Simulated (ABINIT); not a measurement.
# A GW chain in ABINIT: ZnCl2 (P4_2/nmc), part 3 of 3

Aim: the G0W0 gap of ZnCl2 (P4_2/nmc) on LDA, step by step.

ABINIT 10.8.3; LDA and many-body steps on it, plane waves. Known limits of the many-body steps: not at the basis limit; d shell near the gap, gap tends to lie low; coarse k mesh.

So far. Step 3 (Bands along the symmetry lines): The gap is 3.511 eV, as in the run before at this level. Step 4 (Empty states on the mesh, 4×4×1 mesh, 185 bands): On this mesh the gap is 3.511 eV.

The database entry behind the starting cell has ideal inner coordinates that were not refined, so it need not match the best structure at ambient conditions.

**5. Screening, 4×4×1 mesh, 169 bands, screening to 130.6 eV**

The RPA dielectric matrix is built and inverted for each q.

This step: RPA screening on LDA, plane waves, norm-conserving pseudopotentials.

File run.abi:

```
acell 3*1.0 Angstrom
rprim 
  3.700000000000 0.000000000000 0.000000000000
  0.000000000000 3.700000000000 0.000000000000
  0.000000000000 0.000000000000 10.670000000000
ntypat 2
znucl 30 17
natom 6
typat 1 1 2 2 2 2
xred 
  0.000000000000 0.000000000000 0.000000000000
  0.500000000000 0.500000000000 0.500000000000
  0.000000000000 0.500000000000 0.125000000000
  0.000000000000 0.500000000000 0.625000000000
  0.500000000000 0.000000000000 0.375000000000
  0.500000000000 0.000000000000 0.875000000000
pp_dirpath "pseudos"
pseudos "Zn.upf, Cl.upf"
ecut 30
ngkpt 4 4 1
nshiftk 1
shiftk 0 0 0
kptopt 1
chksymbreak 0
istwfk *1
occopt 1
irdwfk 1
optdriver 3
nband 169
ecuteps 4.8
inclvkb 2
awtr 1
symchi 1
indata_prefix "in"
outdata_prefix "out"
tmpdata_prefix "tmp"
```

The run is started by

```sh
$ OMP_NUM_THREADS=1 mpirun -n 8 abinit run.abi > log
```

Numbers of over 12 decimals in the logs are rounded to 6 here.

The log of the run:

```text
.Version 10.8.3 of ABINIT. v10.8.2 released Aug 2026.

 Symmetries : space group P4_2/n m c (#137); Bravais tP (primitive tetrag.)
[... echo of the input left out ...]
== DATASET  1 ==================================================================
-   mpi_nproc: 8, omp_nthreads: 1 (-1 if OMP is not activated)

--- !DatasetInfo
iteration_state: {dtset: 1, }
dimensions: {natom: 6, nkpt: 6, mband: 169, nsppol: 1, nspinor: 1, nspden: 1, mpw: 7785, }
cutoff_energies: {ecut:  30.0, pawecutdg:  -1.0, }
electrons: {nelect:   6.80000000E+01, charge:   0.00000000E+00, occopt:   1.00000000E+00, tsmear:   1.00000000E-02, }

 SCREENING: Calculation of the susceptibility and dielectric matrices

 Based on a program developped by R.W. Godby, V. Olevano, G. Onida, and L. Reining.
 Incorporated in ABINIT by V. Olevano, G.-M. Rignanese, and M. Torrent.
.Using double precision arithmetic ; gwpc =  8

[... cell and pseudopotentials left out ...]
--------------------------------------------------------------------------------

 ==== K-mesh for the wavefunctions ====
 Number of points in the irreducible wedge :     6
[... list of points left out ...]
 Together with 16 symmetry operations and time-reversal symmetry
 yields    16 points in the full Brillouin Zone.

 ==== Q-mesh for the screening function ====
 Number of points in the irreducible wedge :     6
[... list of points left out ...]
 Together with 16 symmetry operations and time-reversal symmetry
 yields    16 points in the full Brillouin Zone.

 setmesh: FFT mesh size selected  =    30x   30x   72
          total number of points  =        64800

 vcoul_init : cutoff-mode = AUXILIARY_FUNCTION
 q-points for optical limit:   1
     1)      0.000010    0.000020    0.000030

- screening: taking advantage of time-reversal symmetry
- Maximum band index for partially occupied states nbvw = 34
- Remaining bands to be divided among processors   nbcw = 135
- Number of bands treated by each node ~16

 Number of electrons calculated from density =   68.0000; Expected =   68.0000
 average of density, n =  0.068983
 r_s =    1.5126
 omega_plasma =   25.3354 [eV]

 calculating chi0 at frequencies [eV] :
  1    0.000000E+00    0.000000E+00
  2    0.000000E+00    2.533540E+01

--------------------------------------------------------------------------------
  q-point number  1        q = ( 0.000000, 0.000000, 0.000000) [r.l.u.]
--------------------------------------------------------------------------------
[... chi0 elements left out ...]
 For q-point:  0.000010 0.000020 0.000030
  dielectric constant =   3.2872
  dielectric constant without local fields =   3.8163

  Average fulfillment of the sum rule on Im[epsilon] for q-point    1 :     43.92  [%]
[... wings left out ...]
  q-point number  2        q = ( 0.250000, 0.000000, 0.000000) [r.l.u.]
--------------------------------------------------------------------------------
[... chi0 elements left out ...]
  Average fulfillment of the sum rule on Im[epsilon] for q-point    2 :     45.73  [%]

 [... 4 further q-points ...]
```

Elapsed: 3 min, on 8 MPI ranks of Arm Neoverse N1, shared host; peak memory 3.7 GiB; 23 min of CPU time.

This step gave:

- ε∞ with local fields, on this mesh, along the program's q direction: 3.287
- the same without local fields: 3.816
- plasma frequency: 25.34 eV
- plane waves in the screening matrix: 495

Local fields lower ε∞ by 14 %. On a Γ-centred mesh this coarse the value itself is usually too large, while a short band sum pulls it down.

**6. Self-energy, 4×4×1 mesh, 169 bands, screening to 130.6 eV**

The self-energy is evaluated for the states that the input lists, and the levels follow from it, in one-shot runs by the linearised quasiparticle equation.

This step: G0W0 on LDA, plane waves, norm-conserving pseudopotentials.

Changes to run.abi since step 5:

```diff
@@ -27,8 +27,15 @@
 irdwfk 1
-optdriver 3
+optdriver 4
 nband 169
+gwcalctyp 0
+ecutsigx 30
+symsigma 1
+nkptgw 1
+kptgw 
+  0.0000000000 0.0000000000 0.0000000000
+bdgw 
+  33 36
 ecuteps 4.8
-inclvkb 2
-awtr 1
-symchi 1
+irdscr 1
+ppmodel 1
 indata_prefix "in"
```

The log of the run:

```text
.Version 10.8.3 of ABINIT. v10.8.2 released Aug 2026.

 Symmetries : space group P4_2/n m c (#137); Bravais tP (primitive tetrag.)
[... echo of the input left out ...]
== DATASET  1 ==================================================================
-   mpi_nproc: 8, omp_nthreads: 1 (-1 if OMP is not activated)

--- !DatasetInfo
iteration_state: {dtset: 1, }
dimensions: {natom: 6, nkpt: 6, mband: 169, nsppol: 1, nspinor: 1, nspden: 1, mpw: 7785, }
cutoff_energies: {ecut:  30.0, pawecutdg:  -1.0, }
electrons: {nelect:   6.80000000E+01, charge:   0.00000000E+00, occopt:   1.00000000E+00, tsmear:   1.00000000E-02, }

 SIGMA: Calculation of the GW corrections

 Based on a program developped by R.W. Godby, V. Olevano, G. Onida, and L. Reining.
 Incorporated in ABINIT by V. Olevano, G.-M. Rignanese, and M. Torrent.
.Using double precision arithmetic ; gwpc =  8

[... cell and pseudopotentials left out ...]
--------------------------------------------------------------------------------

 ==== K-mesh for the wavefunctions ====
 Number of points in the irreducible wedge :     6
[... list of points left out ...]
 Together with 16 symmetry operations and time-reversal symmetry
 yields    16 points in the full Brillouin Zone.

 ==== Q-mesh for screening function ====
 Number of points in the irreducible wedge :     6
[... list of points left out ...]
 Together with 16 symmetry operations and time-reversal symmetry
 yields    16 points in the full Brillouin Zone.

 vcoul_init : cutoff-mode = AUXILIARY_FUNCTION
 q-points for optical limit:   1
     1)      0.000010    0.000020    0.000030
 setmesh: FFT mesh size selected  =    36x   36x  100
          total number of points  =       129600

 Number of electrons calculated from density =   68.0000; Expected =   68.0000
 average of density, n =  0.068983
 r_s =    1.5126
 omega_plasma =   25.3354 [eV]

 === KS Band Gaps ===
  >>>> For spin  1
   Minimum direct gap =   3.5111 [eV], located at k-point      :   0.0000  0.0000  0.0000
   Fundamental gap    =   3.5111 [eV], Top of valence bands at :   0.0000  0.0000  0.0000
                                       Bottom of conduction at :   0.0000  0.0000  0.0000
 SIGMA fundamental parameters:
 PLASMON POLE MODEL  1
 number of plane-waves for SigmaX                 7785
 number of plane-waves for SigmaC and W            495
 number of plane-waves for wavefunctions          7785
 number of bands                                   169
 number of independent spin polarizations            1
 number of spinorial components                      1
 number of k-points in IBZ                           6
 number of q-points in IBZ                           6
 number of symmetry operations                      16
 number of k-points in BZ                           16
 number of q-points in BZ                           16
 number of frequencies for dSigma/dE                 9
 frequency step for dSigma/dE [eV]                0.25
 number of omega for Sigma on real axis              0
 max omega for Sigma on real axis  [eV]           0.00
 zcut for avoiding poles [eV]                     0.10

 EPSILON^-1 parameters (SCR file):
 dimension of the eps^-1 matrix on file            495
 dimension of the eps^-1 matrix used               495
 number of plane-waves for wavefunctions          7785
 number of bands                                   169
 number of q-points in IBZ                           6
 number of frequencies                               2
 number of real frequencies                          1
 number of imag frequencies                          1

 matrix elements of self-energy operator (all in [eV])

 Perturbative Calculation

--- !SelfEnergy_ee
iteration_state: {dtset: 1, }
kpoint     : [   0.000,    0.000,    0.000, ]
spin       : 1
KS_gap     :    3.511
QP_gap     :    6.216
Delta_QP_KS:    2.705
data: !SigmaeeData |
     Band     E0 <VxcDFT>   SigX SigC(E0)      Z dSigC/dE  Sig(E)    E-E0       E
       33  -0.041 -16.194 -20.787   2.879   0.796  -0.256 -17.558  -1.364  -1.404
       34  -0.041 -16.194 -20.787   2.879   0.796  -0.256 -17.558  -1.364  -1.404
       35   3.471 -11.669  -6.931  -3.132   0.835  -0.197 -10.328   1.341   4.811
       36   4.779 -13.616  -8.602  -3.172   0.823  -0.214 -12.099   1.517   6.296

== END DATASET(S) ==============================================================
================================================================================

 -outvars: echo values of variables after computation  --------
           etotal      0.0000000000E+00
            nband         169
             nkpt           6
          spgroup         137
 [... the other variables as echoed above ...]

 Calculation completed.
```

Wall time 17 s (8 MPI ranks); peak memory 2.5 GiB; 2.2 min of CPU time.

This step gave:

| Item | Value |
| --- | --- |
| G0W0 gap on the points computed | 6.215 eV |
| starting gap on the mesh | 3.511 eV |
| k of the valence top | 0, 0, 0 |
| k of the conduction bottom | 0, 0, 0 |
| Z at the valence top | 0.796 |
| Z at the conduction bottom | 0.835 |
| least direct G0W0 gap on the computed points | 6.215 eV |

The gap on the mesh goes from 3.51 eV to 6.21 eV, a correction of +2.70 eV.

Limits: finite bands, cutoff and mesh; d shell near the gap, gap tends to lie low; coarse k mesh. v1 is the top filled band, c1 the lowest empty one. The levels before and after the correction (eV, zero at the valence-band top of each column):

```csv
,conduction bottom,valence top
Kohn-Sham,3.51,0.00
G0W0,6.21,0.00
```

```csv
,level,energy (eV)
Kohn-Sham,Γ v2-v1,0.000
Kohn-Sham,Γ c1,3.511
Kohn-Sham,Γ c2,4.820
G0W0,Γ v2-v1,0.000
G0W0,Γ c1,6.215
G0W0,Γ c2,7.700
```

**7. Where the time went**

Times are wall times on 8 MPI ranks of Arm Neoverse N1, shared host, good to a factor of about two.

```csv
step,time,share,memory (GiB)
ground state,1.8 min,19 %,0.77
bands along the symmetry lines,2.3 min,25 %,0.93
empty states on the mesh,1.9 min,20 %,0.78
screening,3 min,32 %,3.7
self-energy,17 s,3 %,2.5
```

**8. What came out**

| Property | Result |
| --- | --- |
| LDA gap | 3.51 eV, direct |
| G0W0 gap on the mesh | 6.21 eV |
| GW settings | 4×4×1 mesh, 169 bands, screening to 130.6 eV, Godby-Needs plasmon pole |
| known limits | not at the basis limit; d shell near the gap, gap tends to lie low; coarse k mesh |

What this shows: G0W0 moves the gap on the mesh from 3.51 eV to 6.21 eV (+2.70 eV), with Z of 0.80 and 0.83 at the edges. Local fields lower the RPA ε∞ on this mesh from 3.82 to 3.29; a Γ-centred mesh this coarse tends to raise both, most where the direct gap is narrow, while a short band sum lowers them. Only 1 of the mesh's irreducible points was corrected, so a valley elsewhere could overtake. Bands and cutoff are finite, so the gap is not at the basis limit. The miss can reach some tenths of an eV and take either sign; the mesh is an error of its own. In the G0W0 run levels were corrected at 1 k point alone, so a gap called «on the mesh» is the least over those, and an edge elsewhere would be missed. The 4×4×1 mesh is coarse for this cell, which bears on the long-range parts of exchange and screening. A d shell, filled or nearly so, lies near the gap. One-shot GW converges very slowly in bands there, not always from below, and on a semilocal start the gap tends to come out low; starts rich in exact exchange can overshoot instead.

[Paths, hosts, dates, memory and timing lines, banners, echoed tables and standing remarks are left out of the program output.]

[Logs are printed without paths, hosts, clocks, repeated set-up lines and the standing remarks that a program may print on its own settings, such as how far it seeks lower states.]

[Runs of the session that timed out or met a known fault of the program may be left out.]

[Hosts, paths, dates, database ids (printed as entryN), source tags and the programs' standing remarks are cut or masked in the printed files.]

[G0W0 gaps are taken among the corrected bands and points alone; a level outside them can change the order at an edge.]

[Where the unnamed code stands beside ABINIT at settings called matched, ABINIT's density can come from a denser mesh and the files from another edition; pairs whose starting gaps differed by over 0.03 eV were left out, so agreement reads better than it is.]
